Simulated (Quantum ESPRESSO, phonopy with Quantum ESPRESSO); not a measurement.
# BeSe (F-43m): phonons against volume, part 6 of 8

Aim: how the vibrations of BeSe shift with volume, and the expansion that follows.

Experimental results on record:
- bulk modulus 92 GPa near room temperature (given in “High-Throughput Prediction of Finite-Temperature Properties using the Quasi-Harmonic Approximation”, 2016, arXiv:1603.06924)

Quantum ESPRESSO 7.5; DFT PBE, scalar-relativistic, plane waves, GBRV ultrasoft pseudopotentials.

So far. Step 5 (Zone-centre response): The Born charges sum to zero within 0.0045 e; the rest is removed before use. Acoustic frequencies in this log differ from zero by the error of the sum rule, which ph.x does not impose. Step 6 (Forces on a displaced cell): At this level the gap is 2.66 eV on the k-mesh of the self-consistent run, which can miss the band edges.

The database entry behind the starting cell differs from later determinations by our own check (about 1.3 % short), so it need not match the best structure at ambient conditions.

## (8) Phonons, V/V0 1

This step: DFT PBE, scalar-relativistic, plane waves, GBRV ultrasoft pseudopotentials (phonopy with Quantum ESPRESSO 4.10.0 / 7.5).

The job ended after 63 s (8 threads of Arm Neoverse V2, shared host).

This step gave:

```yaml
point_group: -43m
highest_frequency: 596.6 cm⁻¹
debye_temperature_from_the_second_moment: 689 K
lowest_frequency_on_the_path: 0 cm⁻¹
zero_point_energy: 0.1198 eV/cell
gamma_frequencies: 0, 0, 0, 492.8, 492.8, 492.8 cm⁻¹ (negative: imaginary)
```

Phonopy, LO-TO term from ph.x's tensors. Phonon branches along the path, in cm⁻¹:

| point | branch 1 | branch 2 | branch 3 | branch 4 | branch 5 | branch 6 |
| --- | --- | --- | --- | --- | --- | --- |
| Γ | 0 | 0 | 0 | 493 | 493 | 561 |
| halfway | 95 | 95 | 157 | 469 | 469 | 578 |
| X | 140 | 140 | 217 | 442 | 442 | 597 |
| halfway | 137 | 152 | 213 | 446 | 452 | 586 |
| U | 130 | 173 | 203 | 454 | 477 | 558 |
| jump to K | 130 | 173 | 203 | 454 | 477 | 558 |
| halfway | 80 | 117 | 162 | 483 | 485 | 551 |
| Γ | 0 | 0 | 0 | 493 | 493 | 561 |
| halfway | 70 | 70 | 153 | 485 | 485 | 556 |
| L | 99 | 99 | 216 | 477 | 477 | 552 |
| halfway | 118 | 149 | 207 | 464 | 500 | 534 |
| W | 156 | 163 | 199 | 446 | 518 | 526 |
| halfway | 149 | 150 | 209 | 444 | 466 | 575 |
| X | 140 | 140 | 217 | 442 | 442 | 597 |

The phonon branches as a text plot (rows in cm⁻¹):

```
    584 |     ***********                                    ****
    559 |*****           **     ********************        *
    534 |                  *****                    ********
    510 |                  ***                        ******
    485 |*****            *   ************************      *
    460 |     *****    *******                       ****    ***
    435 |          ******                                ********
    410 |
    385 |
    360 |
    336 |
    311 |
    286 |
    261 |
    236 |
    211 |         *********                    **********  ******
    186 |       **         *****             **          **
    162 |     **       **** **  *           *          *******
    137 |    *    *********   ** **                  *****   ****
    112 |       **         ***  *          *      *****
     87 |  ** **              *******    **  *****
     62 |  ***                   ****      **
     37 | *                        ***  ***
     12 |*                           ****
         Γ           X  U|K            Γ         L        W     X
```

Harmonic. Thermo, by row:

| T (K) | F_vib (meV/atom) | S (J/mol-atom/K) | C_V (J/mol-atom/K) |
| --- | --- | --- | --- |
| 0 | 59.88 | 0 | 0 |
| 50 | 59.64 | 1.728 | 4.089 |
| 100 | 57.57 | 6.34 | 9.323 |
| 150 | 53.11 | 10.85 | 13.04 |
| 200 | 46.39 | 15.03 | 16.04 |
| 250 | 37.59 | 18.86 | 18.25 |
| 300 | 26.91 | 22.33 | 19.83 |
| 350 | 14.51 | 25.48 | 20.94 |
| 400 | 0.55 | 28.33 | 21.75 |
| 450 | -14.81 | 30.93 | 22.34 |
| 500 | -31.46 | 33.3 | 22.79 |
| 550 | -49.3 | 35.49 | 23.13 |
| 600 | -68.22 | 37.52 | 23.4 |
| 650 | -88.16 | 39.4 | 23.62 |
| 700 | -109 | 41.16 | 23.79 |
| 750 | -130.8 | 42.8 | 23.93 |
| 800 | -153.4 | 44.35 | 24.05 |
| 850 | -176.7 | 45.81 | 24.15 |
| 900 | -200.8 | 47.2 | 24.23 |
| 950 | -225.7 | 48.51 | 24.3 |
| 1000 | -251.1 | 49.76 | 24.36 |

The modes has structure finer than the step of the table below, so its rows give means over 20 cm⁻¹, whole bins alone (the curve runs from -10 to 624 cm⁻¹). Peaks (cm⁻¹: height): Be 480.6: 0.0483, 552.4: 0.0247; Se 129.6: 0.0254, 201.4: 0.0368.

Phonopy on the run's constants, 19x19x19 mesh, Gaussian sigma 4.5 cm⁻¹. The modes by wavenumber; means over each step; values in 1/cm⁻¹/cell:

| wavenumber (cm⁻¹) | Be | Se |
| --- | --- | --- |
| 0 | 1.0e-6 | 2.8e-5 |
| 20 | 4.4e-5 | 4.0e-4 |
| 40 | 1.8e-4 | 0.00165 |
| 60 | 4.2e-4 | 0.00399 |
| 80 | 8.5e-4 | 0.00850 |
| 100 | 0.00175 | 0.0189 |
| 120 | 0.00203 | 0.0243 |
| 140 | 0.00160 | 0.0227 |
| 160 | 9.1e-4 | 0.0174 |
| 180 | 3.7e-4 | 0.0106 |
| 200 | 2.7e-4 | 0.0276 |
| 220 | 2.3e-5 | 0.00543 |
| 240 | 0 | 8.3e-7 |
| 260 | 0 | 0 |
| 280 | 0 | 0 |
| 300 | 0 | 0 |
| 320 | 0 | 0 |
| 340 | 0 | 0 |
| 360 | 0 | 0 |
| 380 | 0 | 0 |
| 400 | 0 | 0 |
| 420 | 6.7e-6 | 6.0e-7 |
| 440 | 0.00716 | 5.9e-4 |
| 460 | 0.0277 | 0.00233 |
| 480 | 0.0417 | 0.00351 |
| 500 | 0.0145 | 7.8e-4 |
| 520 | 0.00525 | 1.1e-4 |
| 540 | 0.0168 | 2.8e-4 |
| 560 | 0.0200 | 7.0e-4 |
| 580 | 0.00741 | 1.6e-4 |
| 600 | 0.00107 | 7.4e-6 |

No LO-TO term. The modes at Γ (shares of kinetic energy by element, %):

| mode | frequency (cm⁻¹) | symmetry | Be % | Se % |
| --- | --- | --- | --- | --- |
| 1 | 0.0 | T2 | 10 | 90 |
| 2 | 0.0 | T2 | 10 | 90 |
| 3 | 0.0 | T2 | 10 | 90 |
| 4 | 492.8 | T2 | 90 | 10 |
| 5 | 492.8 | T2 | 90 | 10 |
| 6 | 492.8 | T2 | 90 | 10 |

Displacements in mode 5 (492.8 cm⁻¹), the largest set to 1:
```
Be1  0.00  1.00 -0.63
Se2  0.00 -0.11  0.07
```

No mode is imaginary beyond numerical noise along the path.

The time given is that of the 2 pw.x runs on displaced cells behind this step.

## (9) Ground state at this cell, V/V0 1.015

A tight ground state at this cell gives the energy of this member; its pressure is the stress at this cutoff, which can carry an offset from the finite basis.

This step: DFT PBE, scalar-relativistic, plane waves, GBRV ultrasoft pseudopotentials (Quantum ESPRESSO 7.5).

System of this step: BeSe. The structure is cubic, space group F-43m (No. 216). The conventional cell has a = 5.206 Å, b = 5.206 Å, c = 5.206 Å, α = 90.00°, β = 90.00°, γ = 90.00°. Nearest to Be lie 4 Se at 2.25 Å. Se has 4 Be at 2.25 Å nearest. Farther neighbours and most contacts between anions are not listed.

Contents of scf.in:

```
&control
   calculation = 'scf'
   prefix = 'x'
   outdir = './tmp'
   pseudo_dir = './pseudo'
   tprnfor = .true.
   tstress = .true.
/
&system
   ibrav = 0
   nat = 2
   ntyp = 2
   ecutwfc = 45.0
   ecutrho = 270.0
   occupations = 'fixed'
   nbnd = 7
/
&electrons
   conv_thr = 1.0d-12
   mixing_beta = 0.7
   electron_maxstep = 100
/
ATOMIC_SPECIES
 Be      9.0122  Be.upf
 Se     78.9710  Se.upf
CELL_PARAMETERS angstrom
     0.000000000    2.603103955    2.603103955
     2.603103955    0.000000000    2.603103955
     2.603103955    2.603103955    0.000000000
ATOMIC_POSITIONS crystal
 Be     0.000000000   0.000000000   0.000000000
 Se     0.250000000   0.250000000   0.250000000
K_POINTS automatic
 8 8 8 0 0 0
```

Command:

```bash
OMP_NUM_THREADS=1 mpirun -n 8 pw.x -nk 8 -in scf.in > scf.out
```

What it wrote:

```text
[banner, memory and clock lines left out]
Program PWSCF v.7.5

     Message from routine setup:
     using ibrav=0 with symmetry is DISCOURAGED, use correct ibrav instead

     G-vector sticks info

     bravais-lattice index     =            0
     lattice parameter (alat)  =       6.9567  a.u.
     unit-cell volume          =     238.0681 (a.u.)^3
     number of atoms/cell      =            2
     number of atomic types    =            2
     number of electrons       =        10.00
[...]
atom    2 type  2   force =     0.00000000   -0.00000000    0.00000000

     Total force =     0.000000     Total SCF correction =     0.000000

     Computing stress (Cartesian axis) and pressure

          total   stress  (Ry/bohr**3)                   (kbar)     P=      -10.62
  -0.00007221  -0.00000000   0.00000000          -10.62       -0.00        0.00
   0.00000000  -0.00007221  -0.00000000            0.00      -10.62       -0.00
  -0.00000000  -0.00000000  -0.00007221           -0.00       -0.00      -10.62

     XML data file, charge density, pseudopotentials, collected wavefunctions
[key lines of the parts left out:]
!    total energy              =     -71.96603773 Ry
convergence has been achieved in   9 iterations
```

Wall time 2.2 s (8 MPI ranks); 17 s of CPU time.

At this level the gap is 2.70 eV on the k-mesh of the self-consistent run, which can miss the band edges.

## (10) Born charges and dielectric tensor

In a polar crystal the Born charges and ε∞ give the long-range dipole term that a finite supercell misses. They are those of this k-mesh and were not tested on a denser one; where the gap is small they converge slowly, and the LO modes with them.

Contents of ph.in:

```
phonons
&inputph
   prefix = 'x'
   outdir = './tmp'
   fildyn = 'x.dyn'
   tr2_ph = 1.0d-18
   epsil = .true.
/
0.000000000 0.000000000 0.000000000
```

scf.in is that of step 9.

Command:

```bash
OMP_NUM_THREADS=1 mpirun -n 8 ph.x -nk 8 -in ph.in > ph.out
```

What it wrote:

```text
[banner, memory and clock lines left out]
Program PHONON v.7.5

     ./tmp/x.save/

     IMPORTANT: XC functional enforced from input :
     Exchange-correlation= PBE
                           (   1   4   3   4   0   0   0)
     Any further DFT definition will be discarded
     Please, verify this is what you really want

     G-vector sticks info

     Reading collected, re-writing distributed wavefunctions in ./tmp/

     Number and degeneracy of irreps per q-point
       N         xq(1)         xq(2)         xq(3)   N irreps
[...]
freq (    1) =       0.308661 [THz] =      10.295812 [cm-1]
     freq (    2) =       0.308661 [THz] =      10.295812 [cm-1]
     freq (    3) =       0.308661 [THz] =      10.295812 [cm-1]
     freq (    4) =      14.494929 [THz] =     483.498782 [cm-1]
     freq (    5) =      14.494929 [THz] =     483.498782 [cm-1]
     freq (    6) =      14.494929 [THz] =     483.498782 [cm-1]
 **************************************************************************

     Mode symmetry, T_d (-43m)  point group:

     freq (   1-   3) =         10.3  [cm-1]   --> T_2  G_15 P_4   I+R
     freq (   4-   6) =        483.5  [cm-1]   --> T_2  G_15 P_4   I+R
```

The job ended after 24 s (8 MPI ranks; 3.2 min of CPU time).

ε∞:

```
6.05 0.00 0.00
0.00 6.05 0.00
0.00 0.00 6.05
```

The Born charges sum to zero within 0.0043 e; the rest is removed before use. Acoustic frequencies in this log differ from zero by the error of the sum rule, which ph.x does not impose.

## (11) Forces on a displaced cell

One atom (for the harmonic constants) or a pair of atoms (for the cubic ones) is moved by a few hundredths of an ångström; the forces on all atoms give a column of force constants. The threshold is tight because the forces are small.

System of this step: BeSe. The structure is monoclinic, space group Cm (No. 8). Conventional cell: a = 12.753 Å, b = 7.363 Å, c = 7.363 Å, α = 90.00°, β = 125.26°, γ = 90.00°. Nearest to Be lie 4 Se at 2.24 to 2.27 Å. Be has 4 Se at 2.25 Å nearest. Nearest to Be lie 4 Se at 2.25 Å. Be has 4 Se at 2.25 Å nearest. Farther neighbours and most contacts between anions are not listed.

Contents of disp-00001.in:

```
&control
   calculation = 'scf'
   prefix = 'x'
   outdir = './tmp'
   pseudo_dir = './pseudo'
   tprnfor = .true.
   disk_io = 'none'
/
&system
   ibrav = 0
   nat = 16
   ntyp = 2
   ecutwfc = 45.0
   ecutrho = 270.0
   occupations = 'fixed'
   nbnd = 42
/
&electrons
   conv_thr = 1.0d-11
   mixing_beta = 0.7
   electron_maxstep = 100
/
ATOMIC_SPECIES
 Be      9.0122  Be.upf
 Se     78.9710  Se.upf
CELL_PARAMETERS angstrom
     0.000000000    5.206207911    5.206207911
     5.206207911    0.000000000    5.206207911
     5.206207911    5.206207911    0.000000000
ATOMIC_POSITIONS crystal
 Be     0.002716399   0.000000000   0.000000000
 Be     0.500000000   0.000000000   0.000000000
 Be     0.000000000   0.500000000   0.000000000
 Be     0.500000000   0.500000000   0.000000000
 Be     0.000000000   0.000000000   0.500000000
 Be     0.500000000   0.000000000   0.500000000
 Be     0.000000000   0.500000000   0.500000000
 Be     0.500000000   0.500000000   0.500000000
 Se     0.125000000   0.125000000   0.125000000
 Se     0.625000000   0.125000000   0.125000000
 Se     0.125000000   0.625000000   0.125000000
 Se     0.625000000   0.625000000   0.125000000
 Se     0.125000000   0.125000000   0.625000000
 Se     0.625000000   0.125000000   0.625000000
 Se     0.125000000   0.625000000   0.625000000
 Se     0.625000000   0.625000000   0.625000000
K_POINTS automatic
 3 3 3 0 0 0
```

Command:

```bash
OMP_NUM_THREADS=1 mpirun -n 4 pw.x -nk 4 -in disp-00001.in > disp-00001.out
```

What it wrote:

```text
[banner, memory and clock lines left out]
Program PWSCF v.7.5

     Message from routine setup:
     using ibrav=0 with symmetry is DISCOURAGED, use correct ibrav instead

     G-vector sticks info

     bravais-lattice index     =            0
     lattice parameter (alat)  =      13.9135  a.u.
     unit-cell volume          =    1904.5445 (a.u.)^3
     number of atoms/cell      =           16
     number of atomic types    =            2
     number of electrons       =        80.00
[...]
atom    1 type  1   force =    -0.00016464   -0.00415694   -0.00415694
     atom    2 type  1   force =     0.00001325    0.00060194    0.00060194
     atom    3 type  1   force =     0.00028889   -0.00046601    0.00031433
[...]
atom   15 type  2   force =    -0.00001685   -0.00000472   -0.00000472
     atom   16 type  2   force =     0.00001613   -0.00000462   -0.00000462

     Total force =     0.007043     Total SCF correction =     0.000002
     Message from routine punch:
     Nothing written, as per user request (disk_io='none')
[key lines of the parts left out:]
!    total energy              =    -575.72600780 Ry
convergence has been achieved in  12 iterations
```

Wall time 56 s (4 MPI ranks).

## (12) Lattice dynamics at this volume, V/V0 1.015

This step: DFT PBE, scalar-relativistic, plane waves, GBRV ultrasoft pseudopotentials (phonopy with Quantum ESPRESSO 4.10.0 / 7.5).

The job ended after 56 s (8 threads; 7.5 min of CPU time).

No mode is imaginary beyond numerical noise along the path. The highest zone-centre mode (no LO–TO term) moved by -2.1 % for a volume change of +1.5 %.

The time given is that of the 2 pw.x runs on displaced cells behind this step.

## (13) Self-consistent run, V/V0 0.985

A tight ground state at this cell gives the energy of this member; its pressure is the stress at this cutoff, which can carry an offset from the finite basis.

This step: DFT PBE, scalar-relativistic, plane waves, GBRV ultrasoft pseudopotentials (Quantum ESPRESSO 7.5).

System of this step: BeSe. The structure is cubic, space group F-43m (No. 216). Conventional cell: a = 5.154 Å, b = 5.154 Å, c = 5.154 Å, α = 90.00°, β = 90.00°, γ = 90.00°. Nearest to Be lie 4 Se at 2.23 Å. Nearest to Se lie 4 Be at 2.23 Å. Farther neighbours and most contacts between anions are not listed.

scf.in: that of step 10 with these lines changed.

```diff
@@ -26,5 +26,5 @@
 CELL_PARAMETERS angstrom
-     0.000000000    2.603103955    2.603103955
-     2.603103955    0.000000000    2.603103955
-     2.603103955    2.603103955    0.000000000
+     0.000000000    2.577200705    2.577200705
+     2.577200705    0.000000000    2.577200705
+     2.577200705    2.577200705    0.000000000
 ATOMIC_POSITIONS crystal
```

Command:

```bash
OMP_NUM_THREADS=1 mpirun -n 8 pw.x -nk 8 -in scf.in > scf.out
```

What it wrote:

```text
[banner, memory and clock lines left out]
Program PWSCF v.7.5

     Message from routine setup:
     using ibrav=0 with symmetry is DISCOURAGED, use correct ibrav instead

     G-vector sticks info

     bravais-lattice index     =            0
     lattice parameter (alat)  =       6.8875  a.u.
     unit-cell volume          =     231.0316 (a.u.)^3
     number of atoms/cell      =            2
     number of atomic types    =            2
     number of electrons       =        10.00
[...]
atom    2 type  2   force =     0.00000000    0.00000000    0.00000000

     Total force =     0.000000     Total SCF correction =     0.000000

     Computing stress (Cartesian axis) and pressure

          total   stress  (Ry/bohr**3)                   (kbar)     P=       12.03
   0.00008177   0.00000000   0.00000000           12.03        0.00        0.00
   0.00000000   0.00008177   0.00000000            0.00       12.03        0.00
   0.00000000   0.00000000   0.00008177            0.00        0.00       12.03

     XML data file, charge density, pseudopotentials, collected wavefunctions
[key lines of the parts left out:]
!    total energy              =     -71.96600643 Ry
convergence has been achieved in   9 iterations
```

The job ended after 2.2 s (8 MPI ranks).

The run ends at a pressure of 1.20 GPa.

## (14) Born charges and dielectric tensor

In a polar crystal the Born charges and ε∞ give the long-range dipole term that a finite supercell misses. They are those of this k-mesh and were not tested on a denser one; where the gap is small they converge slowly, and the LO modes with them.

ph.in is that of step 10.

scf.in is that of step 13.

Command:

```bash
OMP_NUM_THREADS=1 mpirun -n 8 ph.x -nk 8 -in ph.in > ph.out
```

What it wrote:

```text
[banner, memory and clock lines left out]
Program PHONON v.7.5

     ./tmp/x.save/

     IMPORTANT: XC functional enforced from input :
     Exchange-correlation= PBE
                           (   1   4   3   4   0   0   0)
     Any further DFT definition will be discarded
     Please, verify this is what you really want

     G-vector sticks info

     Reading collected, re-writing distributed wavefunctions in ./tmp/

     Number and degeneracy of irreps per q-point
       N         xq(1)         xq(2)         xq(3)   N irreps
[...]
freq (    1) =       0.341950 [THz] =      11.406240 [cm-1]
     freq (    2) =       0.341950 [THz] =      11.406240 [cm-1]
     freq (    3) =       0.341950 [THz] =      11.406240 [cm-1]
     freq (    4) =      15.127332 [THz] =     504.593483 [cm-1]
     freq (    5) =      15.127332 [THz] =     504.593483 [cm-1]
     freq (    6) =      15.127332 [THz] =     504.593483 [cm-1]
 **************************************************************************

     Mode symmetry, T_d (-43m)  point group:

     freq (   1-   3) =         11.4  [cm-1]   --> T_2  G_15 P_4   I+R
     freq (   4-   6) =        504.6  [cm-1]   --> T_2  G_15 P_4   I+R
```

The job ended after 26 s (8 MPI ranks).

ε∞:

```
6.08 0.00 0.00
0.00 6.08 0.00
0.00 0.00 6.08
```

The Born charges sum to zero within 0.0049 e; the rest is removed before use. Acoustic frequencies in this log differ from zero by the error of the sum rule, which ph.x does not impose.

## (15) A displaced supercell

One atom (for the harmonic constants) or a pair of atoms (for the cubic ones) is moved by a few hundredths of an ångström; the forces on all atoms give a column of force constants. The threshold is tight because the forces are small.

System of this step: BeSe. The structure is monoclinic, space group Cm (No. 8). Conventional cell: a = 12.626 Å, b = 7.289 Å, c = 7.289 Å, α = 90.00°, β = 125.26°, γ = 90.00°. Nearest to Be lie 4 Se at 2.22 to 2.25 Å. Nearest to Be lie 4 Se at 2.23 Å. Nearest to Be lie 4 Se at 2.23 Å. Farther neighbours and most contacts between anions are not listed.

disp-00001.in: that of step 11 with these lines changed.

```diff
@@ -26,7 +26,7 @@
 CELL_PARAMETERS angstrom
-     0.000000000    5.206207911    5.206207911
-     5.206207911    0.000000000    5.206207911
-     5.206207911    5.206207911    0.000000000
+     0.000000000    5.154401410    5.154401410
+     5.154401410    0.000000000    5.154401410
+     5.154401410    5.154401410    0.000000000
 ATOMIC_POSITIONS crystal
- Be     0.002716399   0.000000000   0.000000000
+ Be     0.002743701   0.000000000   0.000000000
  Be     0.500000000   0.000000000   0.000000000
```

Command:

```bash
OMP_NUM_THREADS=1 mpirun -n 4 pw.x -nk 4 -in disp-00001.in > disp-00001.out
```

What it wrote:

```text
[banner, memory and clock lines left out]
Program PWSCF v.7.5

     Message from routine setup:
     using ibrav=0 with symmetry is DISCOURAGED, use correct ibrav instead

     G-vector sticks info

     bravais-lattice index     =            0
     lattice parameter (alat)  =      13.7750  a.u.
     unit-cell volume          =    1848.2525 (a.u.)^3
     number of atoms/cell      =           16
     number of atomic types    =            2
     number of electrons       =        80.00
[...]
atom    1 type  1   force =    -0.00018425   -0.00451897   -0.00451897
     atom    2 type  1   force =     0.00000365    0.00061047    0.00061047
     atom    3 type  1   force =     0.00029172   -0.00047584    0.00032034
[...]
atom   15 type  2   force =    -0.00001827   -0.00000504   -0.00000504
     atom   16 type  2   force =     0.00001652   -0.00000609   -0.00000609

     Total force =     0.007699     Total SCF correction =     0.000005
     Message from routine punch:
     Nothing written, as per user request (disk_io='none')
[key lines of the parts left out:]
!    total energy              =    -575.72561125 Ry
convergence has been achieved in  12 iterations
```

Run time: 59 s. Hardware: 4 MPI ranks.

## (16) Lattice dynamics at this volume, V/V0 0.985

This step: DFT PBE, scalar-relativistic, plane waves, GBRV ultrasoft pseudopotentials (phonopy with Quantum ESPRESSO 4.10.0 / 7.5).

It took 60 s on 8 threads; 7.9 min of CPU time.

No mode is imaginary beyond numerical noise along the path. The highest zone-centre mode (no LO–TO term) moved by +2.2 % for a volume change of -1.5 %.

The time given is that of the 2 pw.x runs on displaced cells behind this step.

[end of part 6 of 8]

[Logs are printed without paths, hosts, clocks, repeated set-up lines and the standing remarks that a program may print on its own settings, such as how far it seeks lower states.]

[Hosts, paths, dates, database ids (printed as entryN), source tags and the programs' standing remarks are cut or masked in the printed files.]

[A step with changed settings may run another functional than the one named; its input shows which.]

[Of the runs on displaced cells, only some may be shown.]
